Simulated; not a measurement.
# Irreducible k-points of a Γ-centred 10×10×10 mesh for zincblende BAs

## What is wanted

The cost of a ground-state run on boron arsenide is close to proportional to the number of k-points at which the electronic states must be solved. Symmetry makes many points of a regular mesh equivalent, so the number to budget for is the count of inequivalent points. It is needed for the two-atom cell of the zincblende phase, F-43m, with a Γ-centred 10×10×10 mesh.

| quantity | symbol | value | unit | origin |
| --- | --- | --- | --- | --- |
| divisions along reciprocal vector 1 | n_1 | 10 | – | setting of the run |
| divisions along reciprocal vector 2 | n_2 | 10 | – | setting of the run |
| divisions along reciprocal vector 3 | n_3 | 10 | – | setting of the run |
| order of the point group | ∣P∣ | 24 | – | from the space group |
| order of the group acting on k (point group with k → −k added) | ∣G∣ | 48 | – | from the space group |
| mesh points with k ≡ −k | F(I) | 8 | – | 2 for each even division and 1 for each odd one, multiplied |

## Model

The band energies obey two relations:

Eₙ(Rk) = Eₙ(k) for every point operation R

Eₙ(−k) = Eₙ(k) by time reversal in a non-magnetic crystal

BAs has no inversion centre, so the second relation is not contained in the first. It doubles the group acting on k from 24 to 48 operations; call this larger group G. Points that differ by a reciprocal-lattice vector are the same point. The mesh has equal divisions and contains Γ, and G maps it onto itself.

No approximation to the electronic structure enters. The only approximation is in the first estimate below, which treats every point as a general one with |G| distinct images.

## Rough division

The full mesh contains

N = n₁n₂n₃ = 10 × 10 × 10 = 1000 points.

If each point had 48 distinct images, the count would be

N/|G| = 1000/48 = 20.8.

This is a lower bound. Points on axes and mirror planes have fewer images, as do points on zone faces that an operation returns to themselves modulo a reciprocal vector.

## Exact count

If s operations leave a point in place, that point has |G|/s distinct images. Giving each point the weight s/|G| therefore makes every set of equivalent points add up to one. Summing s over all points is the same as summing, over all operations, the number F(R) of points that each leaves in place. This is Burnside's lemma:

N_irr = (1/|G|) Σ_R F(R)

To find F(R), write a mesh point as

k = (m₁b₁ + m₂b₂ + m₃b₃)/10,

with each m an integer modulo 10. For the usual primitive cell, b₁, b₂, b₃ and b₄ = −(b₁ + b₂ + b₃) point to the corners of a regular tetrahedron. The 24 point operations are the permutations of these four vectors, and time reversal adds an overall change of sign. One representative of each kind then gives these conditions for a fixed point, all modulo 10:

- Mirror: m₁ = m₂ for the six that exchange two of the four vectors; m₃ = m₁ + m₂ for the three that come from a twofold rotation combined with k → −k.
- Twofold rotation: m₃ = 0 or 5, with m₂ = m₁ + m₃ for three of them and m₂ = −m₁ for the other six.
- Fourfold rotation: m₁ = m₃ and m₂ = 0.
- Threefold rotation: m₁ = m₂ = m₃.
- Inversion: each m is 0 or 5.
- Fourfold rotoinversion: m₁ = m₃ = 0 or 5, and m₂ = 0.
- Threefold rotoinversion: m₁ = m₂ = m₃ = 0 or 5.

Counting the solutions gives the fixed points of each kind.

operations of G on this mesh, gathered by kind and by the number of mesh points that each leaves in place (from the rotation matrices in the basis of the cell: F counts the solutions of (Rᵀ − 1)k = integer vector on the mesh):

| kind of operation | number of operations | fixed points F of each | product |
| --- | --- | --- | --- |
| identity | 1 | 1000 | 1000 |
| mirror | 9 | 100 | 900 |
| twofold rotation | 9 | 20 | 180 |
| fourfold rotation | 6 | 10 | 60 |
| threefold rotation | 8 | 10 | 80 |
| inversion | 1 | 8 | 8 |
| fourfold rotoinversion | 6 | 2 | 12 |
| threefold rotoinversion | 8 | 2 | 16 |

Adding the last column gives

Σ_R F(R) = 2256,

and hence

N_irr = 2256/48 = 47.

The saving against the full mesh is

N/N_irr = 1000/47 = 21.3,

which is the following share of the ideal factor |G|:

η = 21.3/48 = 0.44.

For planning distorted cells, the count with time reversal alone is also useful. Only the identity and inversion then remain:

N_TR = (N + F(I))/2 = (1000 + 8)/2 = 504.

| step | symbol | value | unit |
| --- | --- | --- | --- |
| points in the mesh | N | 1000 | – |
| rough estimate | N/∣G∣ | 20.8 | – |
| sum of the products | Σ_R F(R) | 2256 | – |
| irreducible k-points | N_irr | 47 | – |
| saving against the full mesh | N/N_irr | 21.3 | – |
| share of the ideal saving that is reached | η | 0.44 | – |
| count with time reversal alone | N_TR | 504 | – |

## Check against the program

The reference is the number of points to which the program reduced this mesh in a plane-wave LDA run. The starting structure came from the Crystallography Open Database.

| quantity | by hand | reference | unit | hand value less reference |
| --- | --- | --- | --- | --- |
| irreducible k-points, against the number that the program reduced the mesh to | 47 | 47 (a) | – | 0 |
| rough estimate, against the same number | 20.8 | 47 (a) | – | −26.2 (−56 %) |

(a) Full calculation: unnamed code, DFT LDA, scalar-relativistic, plane waves, PAW.

The exact count agrees with the program. Both numbers follow from the same symmetry and the same mesh, so the agreement checks the bookkeeping and says nothing about the accuracy of LDA.

The rough division is too low by 26.2 points, or 56 %, and the table shows why. The identity alone contributes 1000 to the sum and reproduces N/|G|. The other operations together contribute more than the identity does, and the mirrors supply 900 of it. A mirror imposes one condition on three coordinates, so on a mesh with n divisions each way it fixes n² of the n³ points. Its relative weight falls only as 1/n, and ten divisions are too few to make it small.

## Answer and its limits

The run needs 47 k-points. For this crystal symmetry and mesh the number is exact. The rough division should not be used for budgeting at this mesh density, since it would understate the cost by more than half.

The count does not carry over to a cell of lower symmetry. A shear, a displaced atom or an electric field removes point operations. On the same mesh the count can then rise to 504, more than ten times the present cost. If magnetism together with spin–orbit coupling also removes the equivalence of k and −k, it can rise to the full 1000. A uniform change of volume leaves it at 47.

Nor does the count show that the mesh is dense enough. BAs has an indirect gap, with its conduction-band minimum between Γ and the zone boundary, where a regular mesh will generally miss it.

## Next calculation

The next step is to repeat the ground-state run on a denser Γ-centred mesh and follow the quantity of interest until it settles. N_irr and the cost would go up. The saving factor would also go up, towards 48, because the mirror planes would hold a smaller share of the points. The size of the sampling error should go down; its sign has to come from the runs themselves.

Run time: 0.83 s on 8 threads of Intel Xeon at 2.70GHz, shared host (SCF, LDA, BAs, 2 atoms, k-mesh 10×10×10, cutoff 420 eV).
